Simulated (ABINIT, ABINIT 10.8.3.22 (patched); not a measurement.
# MgS (F-43m): RPA correlation energy against the basis

Wanted: RPA correlation energy of MgS (F-43m), with cost.

Method: LDA and many-body steps on it, plane waves, in ABINIT 10.8.3.22 (patched build).

Report form: the programs' logs are mostly left out.

## 1. The structure

The structure is cubic, space group F-43m (No. 216). The conventional cell has a = 5.666 Å, b = 5.666 Å, c = 5.666 Å, α = 90.00°, β = 90.00°, γ = 90.00°. Mg has 4 S at 2.45 Å nearest. S has 4 Mg at 2.45 Å nearest. Farther neighbours and most contacts between anions are not listed.

The cell and positions are those that the Materials Project relaxed with its own functionals (PBE, PBE+U or r2SCAN), kept fixed. This is not the form that MgS usually takes at ambient conditions.

## 2. Empty states on the mesh, 4×4×4 mesh, 157 bands

This step: ABINIT 10.8.3.22 (patched build); DFT, LDA, plane waves, norm-conserving pseudopotentials.

The sums over transitions need many empty states on a uniform mesh; this step solves for them.

File run.abi:

```
acell 3*1.0 Angstrom
rprim 
  -0.000000000000 2.833120046800 2.833120046800
  2.833120046800 -0.000000000000 2.833120046800
  2.833120046800 2.833120046800 -0.000000000000
ntypat 2
znucl 12 16
natom 2
typat 1 2
xred 
  0.000000000000 0.000000000000 0.000000000000
  0.750000000000 0.750000000000 0.750000000000
pp_dirpath "pseudos"
pseudos "Mg.upf, S.upf"
ecut 38
ngkpt 4 4 4
nshiftk 1
shiftk 0 0 0
kptopt 1
chksymbreak 0
iscf -2
irdden 1
istwfk *1
nband 157
nbdbuf 14
tolwfr 1e-09
nstep 60
prtvol 0
indata_prefix "in"
outdata_prefix "out"
tmpdata_prefix "tmp"
```

On the command line:

```
abinit run.abi > log
```

It took 2.1 min on 1 MPI rank of Arm Neoverse V1, shared host; peak memory 0.13 GiB.

Numbers from this step:

| Item | Value |
| --- | --- |
| gap | 3.165 eV |
| k of the valence top | 0, 0, 0 |
| k of the conduction bottom | 0, 0, 0 |
| least direct gap | 3.165 eV |
| k points computed | 8 |
| lowest point of the top converged band, above the valence top | 110.8978 eV |

On this mesh the gap is 3.165 eV.

The density comes from a self-consistent run that is not shown.

## 3. RPA energy: 4×4×4 mesh, 30 bands, screening to 43.5 eV

The RPA dielectric matrix is built and inverted for each q.

This step: RPA screening on LDA, plane waves, norm-conserving pseudopotentials.

Edit run.abi of step 2 so:

```diff
@@ -20,10 +20,15 @@
 chksymbreak 0
-iscf -2
-irdden 1
 istwfk *1
-nband 157
-nbdbuf 14
-tolwfr 1e-09
-nstep 60
-prtvol 0
+occopt 1
+irdwfk 1
+optdriver 3
+nband 30
+ecuteps 1.6
+inclvkb 2
+awtr 1
+symchi 1
+gwcalctyp 1
+nfreqre 0
+nfreqim 8
+gwrpacorr 1
 indata_prefix "in"
```

On the command line:

```
abinit run.abi > log
```

The job ended after 8.9 s (1 MPI rank; peak memory 0.17 GiB).

This step gave:

| Property | Result |
| --- | --- |
| ε∞ with local fields, on this mesh, along the program's q direction | 4.413 |
| the same without local fields | 5.141 |
| plasma frequency | 22.02 eV |
| plane waves in the screening matrix | 27 |
| RPA correlation energy | -5.957 eV |

Local fields lower ε∞ by 14 %. On a Γ-centred mesh this coarse the value itself is usually too large, while a short band sum pulls it down.

## 4. RPA energy: 4×4×4 mesh, 55 bands, screening to 70.7 eV

Edit run.abi of step 3 so:

```diff
@@ -24,4 +24,4 @@
 optdriver 3
-nband 30
-ecuteps 1.6
+nband 55
+ecuteps 2.6
 inclvkb 2
```

On the command line:

```
abinit run.abi > log
```

Wall time 20 s (1 MPI rank); peak memory 0.2 GiB.

This step gave:

```
ε∞ with local fields, on this mesh, along the program's q direction : 4.385
the same without local fields                                       : 5.150
plasma frequency                                                    : 22.02 eV
plane waves in the screening matrix                                 : 59
RPA correlation energy                                              : -8.565 eV
```

## 5. RPA energy: 4×4×4 mesh, 96 bands, screening to 108.8 eV

Edit run.abi of step 4 so:

```diff
@@ -24,4 +24,4 @@
 optdriver 3
-nband 55
-ecuteps 2.6
+nband 96
+ecuteps 4
 inclvkb 2
```

On the command line:

```
abinit run.abi > log
```

It took 58 s on 1 MPI rank; peak memory 0.34 GiB.

Numbers from this step:

| Quantity | Value |
| --- | --- |
| ε∞ with local fields, on this mesh, along the program's q direction | 4.383 |
| the same without local fields | 5.155 |
| plasma frequency | 22.02 eV |
| plane waves in the screening matrix | 113 |
| RPA correlation energy | -10.59 eV |

## 6. RPA energy: 4×4×4 mesh, 143 bands, screening to 144.2 eV

Edit run.abi of step 5 so:

```diff
@@ -24,4 +24,4 @@
 optdriver 3
-nband 96
-ecuteps 4
+nband 143
+ecuteps 5.3
 inclvkb 2
```

On the command line:

```
abinit run.abi > log
```

It took 2.4 min on 1 MPI rank; peak memory 0.6 GiB.

Numbers from this step:

```yaml
eps_infinity_with_local_fields_on_this_mesh_along_the_program_s_q_direction: 4.385
the_same_without_local_fields: 5.157
plasma_frequency: 22.02 eV
plane_waves_in_the_screening_matrix: 169
rpa_correlation_energy: -12.02 eV
```

## 7. RPA energy: 4×4×4 mesh, 55 bands, screening to 136.1 eV, 14 frequencies

Edit run.abi of step 6 so:

```diff
@@ -24,4 +24,4 @@
 optdriver 3
-nband 143
-ecuteps 5.3
+nband 55
+ecuteps 5
 inclvkb 2
@@ -31,3 +31,3 @@
 nfreqre 0
-nfreqim 8
+nfreqim 14
 gwrpacorr 1
```

On the command line:

```
abinit run.abi > log
```

It took 70 s on 1 MPI rank; peak memory 0.28 GiB.

Numbers from this step:

| Property | Result |
| --- | --- |
| ε∞ with local fields, on this mesh, along the program's q direction | 4.373 |
| the same without local fields | 5.150 |
| plasma frequency | 22.02 eV |
| plane waves in the screening matrix | 169 |
| RPA correlation energy | -9.626 eV |

## 8. The rungs together

Times are wall times on 1 MPI rank of Arm Neoverse V1, shared host, good to a factor of about two.

| bands | cutoff (eV) | plane waves | frequencies | E_c (eV/atom) | time |
| --- | --- | --- | --- | --- | --- |
| 30 | 43.5 | 27 | 8 | -2.979 | 8.9 s |
| 55 | 70.7 | 59 | 8 | -4.283 | 20 s |
| 96 | 108.8 | 113 | 8 | -5.296 | 58 s |
| 143 | 144.2 | 169 | 8 | -6.010 | 2.4 min |
| 55 | 136.1 | 169 | 14 | -4.813 | 70 s |

## 9. Outcome

* 4×4×4 mesh, 30 bands, screening to 43.5 eV: -2.979 eV/atom
* 4×4×4 mesh, 55 bands, screening to 70.7 eV: -4.283 eV/atom
* 4×4×4 mesh, 96 bands, screening to 108.8 eV: -5.296 eV/atom
* 4×4×4 mesh, 143 bands, screening to 144.2 eV: -6.010 eV/atom
* limit by the two highest rungs: -7.37 eV/atom

What this shows: Rows off the diagonal of bands and cutoff are checks and stay out of the ladder. The energy is still falling: −0.714 eV/atom over the last rung. A line in cutoff^(−3/2) puts the limit near -7.37 eV/atom, 23 % beyond the top rung; the pair below gives -6.41, so the estimate is rough. The value holds the valence electrons of these pseudopotentials alone, on one mesh; differences between structures converge far faster than the total.

[Paths, hosts, dates, memory and timing lines, banners, echoed tables and standing remarks are left out of the program output.]

[Logs are printed without paths, hosts, clocks, repeated set-up lines and the standing remarks that a program may print on its own settings, such as how far it seeks lower states.]

[Runs of the session that timed out or met a known fault of the program may be left out.]

[Hosts, paths, dates, database ids (printed as entryN), source tags and the programs' standing remarks are cut or masked in the printed files.]

[G0W0 gaps are taken among the corrected bands and points alone; a level outside them can change the order at an edge.]

[Where the unnamed code stands beside ABINIT at settings called matched, ABINIT's density can come from a denser mesh and the files from another edition; pairs whose starting gaps differed by over 0.03 eV were left out, so agreement reads better than it is.]
